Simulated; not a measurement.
# Trilayer T-PtS2: surface electronic structure

How far below the vacuum do the levels of trilayer T-PtS2 lie, and where along the normal do they sit?

Main program and level: unnamed code; DFT, PBEsol, plane-wave PAW, default files, scalar-relativistic, in the first sound run; inputs show where later runs differ.

This is a report of a sequence of runs, with most program output left out.

## (1) Set-up

The cell holds 9 atoms: 6 S and 3 Pt. Its edges and angles: a = 3.543 Å, b = 3.543 Å, c = 27.365 Å, α = 90.0°, β = 90.0°, γ = 120.0°. It derives from PtS2. How the cell was made: sheets cut from a layered crystal; 3 sheets. Regions: L1, 1 atom (1 S); L2, 1 atom (1 Pt); L3, 1 atom (1 S); mid, 3 atoms (2 S and 1 Pt); rest, 3 atoms (2 S and 1 Pt). Vacuum lies along c.

## (2) Relaxing the atoms

Levels and vacuum steps follow bond lengths, so the atoms are relaxed first. A dispersion term is on, which sets the spacing of the sheets.

input.yaml reads:

```yaml
crystal:
  lattice:
    - [3.5432, 0.0, 0.0]
    - [-1.7716, 3.068501211, 0.0]
    - [0.0, 0.0, 27.3652152]
  atoms:
    - { symbol: S, position: [0.333333333, 0.666666667, 0.725929435] }
    - { symbol: Pt, position: [0.0, 0.0, 0.684131569] }
    - { symbol: S, position: [0.666666667, 0.333333333, 0.642333703] }
    - { symbol: S, position: [0.333333333, 0.666666667, 0.541797866] }
    - { symbol: Pt, position: [0.0, 0.0, 0.5] }
    - { symbol: S, position: [0.666666667, 0.333333333, 0.458202134] }
    - { symbol: S, position: [0.333333333, 0.666666667, 0.357666297] }
    - { symbol: Pt, position: [0.0, 0.0, 0.315868431] }
    - { symbol: S, position: [0.666666667, 0.333333333, 0.274070565] }
kpoints:
  mp_grid: { grid: [6, 6, 1] }
scf:
  occupations: { method: fermi_dirac, width: 0.02 }
  n_extra_bands: 9
hamiltonian:
  xc: pbesol
  pseudopotentials: { kind: paw }
  dispersion: d3bj
output:
  forces: true
  write_potential: true
  volumetric_format: []
relax:
  f_tol: 0.03
  max_steps: 45
```

Command:

```console
> dft run input.yaml --threads 4 --pin off --max-ram 10240MiB --backend cpu --events-out ev --progress --plain --runs-dir out
```

The job ended after 9.4 s (4 threads of Intel Xeon 6975P-C (Granite Rapids), shared host; peak memory 0.81 GiB).

Relaxation path:

```csv
step,energy less that of the first step (eV),largest force component (eV/Å)
1,0.0000,0.9650
2,-0.2505,0.1624
3,-0.3368,0.1274
4,-0.3928,0.0614
5,-0.3991,0.0092
```

The run keeps the 12 symmetry operations that it works with, so distortions that break them were not tested.

The atoms that moved most (Å):

```csv
atom,dx,dy,dz,length
S3,0.000,0.000,-0.614,0.614
S7,0.000,0.000,0.614,0.614
Pt2,0.000,0.000,-0.569,0.569
Pt8,0.000,0.000,0.569,0.569
S9,0.000,0.000,0.488,0.488
S1,0.000,0.000,-0.488,0.488
S4,0.000,0.000,0.053,0.053
S6,0.000,0.000,-0.053,0.053
```

The relaxed structure:

```cif
data_structure
_symmetry_space_group_name_H-M 'P 1'
_symmetry_Int_Tables_number 1
_cell_length_a 3.5432
_cell_length_b 3.5432
_cell_length_c 27.3652
_cell_angle_alpha 90.000
_cell_angle_beta 90.000
_cell_angle_gamma 120.000
_cell_volume 297.52
loop_
_atom_site_label
_atom_site_type_symbol
_atom_site_fract_x
_atom_site_fract_y
_atom_site_fract_z
_atom_site_occupancy
S1 S 0.33333 0.66667 0.70808 1
Pt2 Pt 0.00000 0.00000 0.66335 1
S3 S 0.66667 0.33333 0.61991 1
S4 S 0.33333 0.66667 0.54373 1
Pt5 Pt 0.00000 0.00000 0.50000 1
S6 S 0.66667 0.33333 0.45627 1
S7 S 0.33333 0.66667 0.38009 1
Pt8 Pt 0.00000 0.00000 0.33665 1
S9 S 0.66667 0.33333 0.29192 1
```

A gap read on the k-mesh alone can miss the band edges.

Numbers from this step:

* free energy: -42467.5196 eV
* Fermi energy: 4.104 eV
* symmetry operations: 12
* gap on the k-mesh: 0.4519 eV
* ionisation potential, upper face: 5.214 eV
* upper vacuum level less the lowest empty level (Kohn–Sham affinity): 4.762 eV
* ionisation potential, lower face: 5.214 eV

The relaxation ends 44 meV an atom lower, with a largest force component of 0.0092 eV/Å.

## (3) Bands by layer

This is the main run. States are solved along the surface zone's path and weighed by where they lie along the normal, since photoemission sees the top layers.

input.yaml reads:

```yaml
crystal:
  lattice:
    - [3.5432000002, 0.0, 0.0]
    - [-1.7716000001, 3.0685012108, 0.0]
    - [0.0, 0.0, 27.3652152]
  atoms:
    - { symbol: S, position: [0.3333333333, 0.6666666667, 0.7080845017] }
    - { symbol: Pt, position: [0.0, 0.0, 0.6633491024] }
    - { symbol: S, position: [0.6666666667, 0.3333333333, 0.6199132794] }
    - { symbol: S, position: [0.3333333333, 0.6666666667, 0.5437266135] }
    - { symbol: Pt, position: [0.0, 0.0, 0.5] }
    - { symbol: S, position: [0.6666666667, 0.3333333333, 0.4562733865] }
    - { symbol: S, position: [0.3333333333, 0.6666666667, 0.3800867206] }
    - { symbol: Pt, position: [0.0, 0.0, 0.3366508976] }
    - { symbol: S, position: [0.6666666667, 0.3333333333, 0.2919154983] }
kpoints:
  mp_grid: { grid: [12, 12, 1] }
scf:
  occupations: { method: fermi_dirac, width: 0.02 }
  n_extra_bands: 10
hamiltonian:
  xc: pbesol
  pseudopotentials: { kind: paw }
output:
  forces: true
  write_potential: true
  volumetric_format: []
  efg: { contact_densities: true }
  dos:
    projected: true
    de: 0.05
    e_range: [-30, 12]
    method: { smearing: { sigma: 0.12, scheme: gaussian } }
  eigenstates:
    kpoints:
      - [0.33333333, 0.33333333, 0.0]
      - [0.31666667, 0.31666667, 0.0]
      - [0.3, 0.3, 0.0]
      - [0.28333333, 0.28333333, 0.0]
      - [0.26666667, 0.26666667, 0.0]
      - [0.25, 0.25, 0.0]
      # [... 40 more points ...]
      - [0.36666667, 0.26666667, 0.0]
      - [0.35, 0.3, 0.0]
    e_range: [-8.0, 6.0]
    unfold:
      supercell_matrix: [[1, 0, 0], [0, 1, 0], [0, 0, 1]]
      layers:
        axis: 3
        edges: [0.145745, 0.41818, 0.41828, 0.58172, 0.58182, 0.854254]
```

It took 17 s on 4 threads; peak memory 1 GiB.

This step gave:

* free energy: -42464.5168 eV
* Fermi energy: 4.082 eV
* gap on the k-mesh: 0.4123 eV
* zero of energy: valence-band maximum
* share of occupied states in no projected shell: 0.0113 of the occupied states in the window
* ionisation potential, upper face: 5.206 eV
* upper vacuum level less the lowest empty level (Kohn–Sham affinity): 4.859 eV
* ionisation potential, lower face: 5.206 eV
* gap on the path: 0.347 eV

A(k,E), total over k along the path and E. Zero: valence-band maximum.

Ten even steps from '0' (0.1 eV⁻¹) to '9' (11.5 eV⁻¹), each cell a mean:
```
000000000011111000100111000000
000000000001110000000000000000
000000000000000000000000000000
000000000001210000000011000000
222111110223332111222222222122
111221134333223322212222222211
122234322220002333222222223221
221111111000000001111000000122
000000000121111110000000000000
000001122101111111110000000000
001111233332223333211100000000
322223554445754455542101122223
543244222224343212355211223355
122332101332123320024654323221
225654333000000023333479976422
442000000013431000012454443344
531122224675456654444322234345
456544454100000133322222233444
001344432111111112222211123200
123344321110001112333333432331
643234456544444566654333233346
455443323456665432222100001245
```
Columns: k along the path (Å⁻¹) from 0 to 2.80; rows upwards: E (eV) from -7.52 to 4.53.

A(k,E), top over k along the path and E. Zero: valence-band maximum.

Values in eV⁻¹, 12 rows by 16 columns, each cell a mean:
```
0.04 0.03 0.03 0.03 0.04 0.33 0.66 0.53 0.13 0.16 0.21 0.32 0.35 0.10 0.04 0.04
0.04 0.03 0.03 0.03 0.03 0.07 0.24 0.13 0.05 0.04 0.05 0.08 0.10 0.06 0.04 0.04
0.53 0.56 0.51 0.51 0.69 1.10 1.37 1.26 0.78 0.76 0.84 1.02 1.28 0.97 0.60 0.54
1.01 1.15 1.32 1.18 1.07 0.80 0.44 0.60 1.09 0.96 0.87 0.84 0.58 0.92 1.23 1.04
0.41 0.24 0.13 0.30 0.38 0.48 0.31 0.39 0.39 0.29 0.24 0.06 0.05 0.05 0.10 0.37
0.16 0.42 0.66 0.98 1.33 1.01 0.88 0.97 1.22 1.04 0.49 0.26 0.11 0.09 0.19 0.14
1.67 1.07 1.28 1.61 1.37 1.58 2.28 1.93 1.40 1.75 1.87 0.81 0.56 1.05 1.37 1.69
0.80 1.72 1.72 1.07 0.96 0.87 0.46 0.66 0.97 0.89 1.15 2.30 2.75 1.82 1.14 0.79
1.42 0.78 0.34 0.31 0.36 1.42 1.75 1.66 0.94 0.68 1.11 1.55 1.66 1.89 1.58 1.45
1.83 1.82 1.61 1.66 1.74 0.59 0.20 0.30 1.10 1.30 1.00 1.15 1.13 1.43 1.76 1.79
0.97 1.31 1.60 1.48 0.82 0.63 0.47 0.56 0.69 1.26 1.62 1.20 1.14 1.05 1.07 0.96
1.85 1.48 1.41 1.47 1.87 2.06 2.24 2.14 2.00 1.61 1.30 0.79 0.38 0.51 1.14 1.82
```
Columns: k along the path (Å⁻¹) from 0 to 2.80; rows upwards: E (eV) from -7.52 to 4.53.

A(k,E), middle over k along the path and E. Zero: valence-band maximum.

Ten even steps from '0' (0.02 eV⁻¹) to '9' (3.53 eV⁻¹), each cell a mean:
```
000000000010001100100011000000
000000000002220000000000000000
000000000000000000000000000000
000000000002321000000111000000
433222211232112122233222233234
111221245323432322110011111211
112222211331013343223444443211
221112211000000001111000001122
000000000232222210000000000000
000001133112121111110000000000
001111221112222222101110000100
211223455544544555431011233222
653244333224543223555211111356
233333210353234410124642234332
125765444100000134333489986311
352000000001211000123467654553
631222223687778753455543443446
577422245200000244322211123355
001455542221111222111100013200
113334311110000112322234443321
543223444211111245675554333245
777665445789998753222100001367
```
Columns: k along the path (Å⁻¹) from 0 to 2.80; rows upwards: E (eV) from -7.52 to 4.53.

Peaks of A(k,E) at the labelled points: for each region the eleven nearest the zero at most, each over 6 % of that point's highest, and the highest may be left out; weight and spread sum the levels within three half widths or 0.3 eV, so near peaks share levels. Peaks of the spectral function, the first 40 of 98 rows:

```csv
point,weight on,E (eV),A (1/eV),weight near the peak,rms spread of levels (eV)
K,total,-4.72,14.78,7,0.133
K,total,-4.06,5.396,3,0.109
K,total,-3.82,8.785,3,0.109
K,total,-3.46,4.657,1,0
K,total,-2.82,4.609,1,0
K,total,-2.4,8.817,2,0
K,total,-2.1,9.05,2,0
K,total,-1.78,8.651,2,0
K,total,0.5,8.006,2,0
K,total,1.24,8.128,2,0
K,total,2.08,8.039,2,0
K,top,-4.74,5.602,2.268,0.116
K,top,-3.82,4.116,1.101,0.07
K,top,-3.46,1.755,0.376,0
K,top,-2.82,1.283,0.274,0
K,top,-2.4,1.983,0.413,0
K,top,-2.1,3.737,0.862,0
K,top,-1.78,3.15,0.726,0
K,top,0.5,2.694,0.672,0
K,top,1.24,3.32,0.822,0
K,top,2.08,2.093,0.517,0
K,middle,-4.7,4.062,2.463,0.158
K,middle,-4.54,2.877,1.369,0.088
K,middle,-4.06,3.3,0.798,0.037
K,middle,-3.46,1.146,0.248,0
K,middle,-2.82,2.043,0.452,0
K,middle,-2.4,4.849,1.173,0
K,middle,-2.1,1.574,0.276,0
K,middle,-1.78,2.35,0.548,0
K,middle,0.5,2.618,0.657,0
K,middle,1.24,1.487,0.356,0
K,middle,2.08,3.852,0.965,0
Γ,total,-2.92,4.37,1,0
Γ,total,-2.5,4.737,1,0
Γ,total,-2.02,16.31,4,0.011
Γ,total,-1.64,9.859,4,0.099
Γ,total,-1.46,9.566,4,0.099
Γ,total,-0.88,4.385,1,0
Γ,total,0,4.146,1,0
Γ,total,1.42,8.178,2,0
```

The DOS has structure finer than the step of the table below, so its rows give means over 1 eV, whole bins alone (the curve runs from -17.9 to 4.31 eV). Peaks (eV: height): total -13.4: 10.4, -6.5: 11.4, -4.8: 13.4, -3.4: 15.8; S 3p -2.0: 6.17, -1.6: 6.63, 1.1: 5.41, 1.9: 5.06; Pt 5d -6.5: 6.07, -4.7: 7.74, -3.4: 10.8, 1.0: 2.86; S 3s -13.7: 7.22, -13.4: 8.83; Pt 6s -15.1: 0.642, -14.7: 0.579, -7.5: 0.564, -3.4: 0.644.

* holds the states left over by the projection beside any projected weight of its own. Table of DOS by E, zero at the valence-band maximum; means over each step; values in states/eV/cell:

```csv
E (eV),total,S 3p,Pt 5d,S 3s,Pt 6s,Pt 6p*
-17,0,0,0,0,0,0
-16,0.500,0.0165,0.00403,0.306,0.172,5.9e-4
-15,2.02,0.124,0.0541,1.37,0.465,0.00529
-14,5.53,0.224,0.582,4.40,0.296,0.0156
-13,3.92,0.0942,0.438,3.34,0.0254,0.0110
-12,0.0285,5.8e-4,7.5e-4,0.0269,6.9e-6,8.3e-5
-11,0,0,0,0,0,0
-10,0,0,0,0,0,0
-9,0.00129,7.4e-4,3.4e-4,2.3e-5,1.7e-4,8.7e-6
-8,2.67,1.51,0.816,0.0619,0.259,0.0223
-7,9.14,4.33,4.31,0.157,0.260,0.0864
-6,6.59,2.99,2.92,0.349,0.237,0.0890
-5,9.28,3.43,5.11,0.416,0.192,0.136
-4,5.64,1.63,3.73,0.0993,0.0980,0.0817
-3,8.65,3.39,4.59,0.268,0.256,0.144
-2,8.27,5.34,2.55,0.150,0.0531,0.181
-1,3.30,2.45,0.676,0.0593,0.0181,0.0941
0,1.03,0.648,0.276,0.0691,0.00569,0.0324
1,6.20,3.61,1.99,0.291,0.0359,0.272
2,5.17,3.42,1.41,0.108,0.0250,0.203
3,0.0575,0.0377,0.0150,8.9e-5,6.8e-6,0.00472
```

This run's widths, added to any smearing of the DOS itself: Gaussian 0.45 eV, Lorentzian 0.05 eV plus 0.08 an eV of depth. Table of intensity by binding energy, zero at the valence-band maximum; values in % of the maximum within 13 eV:

```csv
binding energy (eV),21.2 eV,150 eV,600 eV,1486.7 eV,5950 eV
-1,1.18,1.64,1.36,1.15,1.09
0,4.36,8.91,5.31,3.51,2.98
1,21.8,43.0,25.1,16.9,14.3
2,61.4,97.7,67.5,51.7,46.6
3,72.1,76.8,75.1,69.1,67.4
4,60.2,51.2,60.6,59.7,59.2
5,80.2,80.7,83.7,78.7,77.2
6,58.0,69.3,62.6,55.5,53.6
7,65.7,75.6,69.1,61.5,59.2
8,21.7,30.4,24.4,20.1,19.2
9,4.70,7.22,6.06,5.02,4.83
10,2.08,4.58,3.84,3.06,2.96
11,1.23,5.41,4.41,3.29,3.19
12,-,11.6,9.20,6.51,6.29
13,-,40.9,32.1,22.3,21.5
14,-,49.4,39.3,27.3,26.7
15,-,24.3,19.1,13.0,13.2
16,-,10.0,7.88,5.38,5.56
17,-,4.00,3.18,2.21,2.25
```

Maxima picked by a test of local sharpness, so broad peaks and shoulders can be missing; peaks within 0.45 eV of a curve's cut are left out. Valence peaks, by row:

```csv
photon energy (eV),binding energy (eV),height (% of the maximum within 13 eV),main shell,its share (%)
21.2,6.667,73.96,Pt 5d,78.24
21.2,4.767,87.35,Pt 5d,83.82
21.2,3.417,100,Pt 5d,87.17
21.2,2.267,62.79,Pt 5d,67.2
150,13.57,55.87,S 3s,90.74
150,6.667,82.09,S 3p,70.65
150,4.817,83.3,S 3p,62.15
150,3.317,82.58,S 3p,58.79
150,1.717,100,S 3p,86.18
600,13.62,44.12,S 3s,83.13
600,6.667,77.11,Pt 5d,68.26
600,4.767,90.15,Pt 5d,73.95
600,3.417,100,Pt 5d,79.35
600,2.167,68.27,Pt 5d,55.01
1487,13.62,30.68,S 3s,74.71
1487,6.617,69.69,Pt 5d,87.74
1487,4.767,86.34,Pt 5d,89.85
1487,3.417,100,Pt 5d,92.33
5950,13.62,29.73,S 3s,72.23
5950,6.617,67.37,Pt 5d,93.56
5950,4.717,85.07,Pt 5d,94.28
5950,3.417,100,Pt 5d,95.26
```

From the valence-band maximum. Table of planar mean, electrostatic potential by z:

z (Å), planar mean, electrostatic potential (eV) and a bar from the least value:
```
        0        5.2 ##############################
        1        5.2 ##############################
        2        5.2 ##############################
        3        5.2 ##############################
        4        5.2 ##############################
        5        5.2 ##############################
        6        5.1 ##############################
        7        3.2 ###########################
        8       -6.9 ############
        9      -14.3 #
       10       -9.7 ########
       11       -1.7 ####################
       12       -3.3 #################
       13      -10.6 ######
       14      -13.8 ##
       15       -6.6 ############
       16        1.7 #########################
       17       -7.3 ###########
       18      -14.8 
       19       -8.8 #########
       20       -0.9 #####################
       21        4.9 ##############################
       22        5.2 ##############################
       23        5.2 ##############################
       24        5.2 ##############################
       25        5.2 ##############################
       26        5.2 ##############################
       27        5.2 ##############################
```

[end of part 1 of 2]

[Logs are printed without paths, hosts, clocks, repeated set-up lines and the standing remarks that a program may print on its own settings, such as how far it seeks lower states.]

[Hosts, paths, dates, database ids (printed as entryN), source tags and the programs' standing remarks are cut or masked in the printed files.]

[Maps of the electrostatic potential energy from the program leave out the sawtooth potential of an applied field or a dipole correction, so their vacuum need not be flat; work functions include it.]
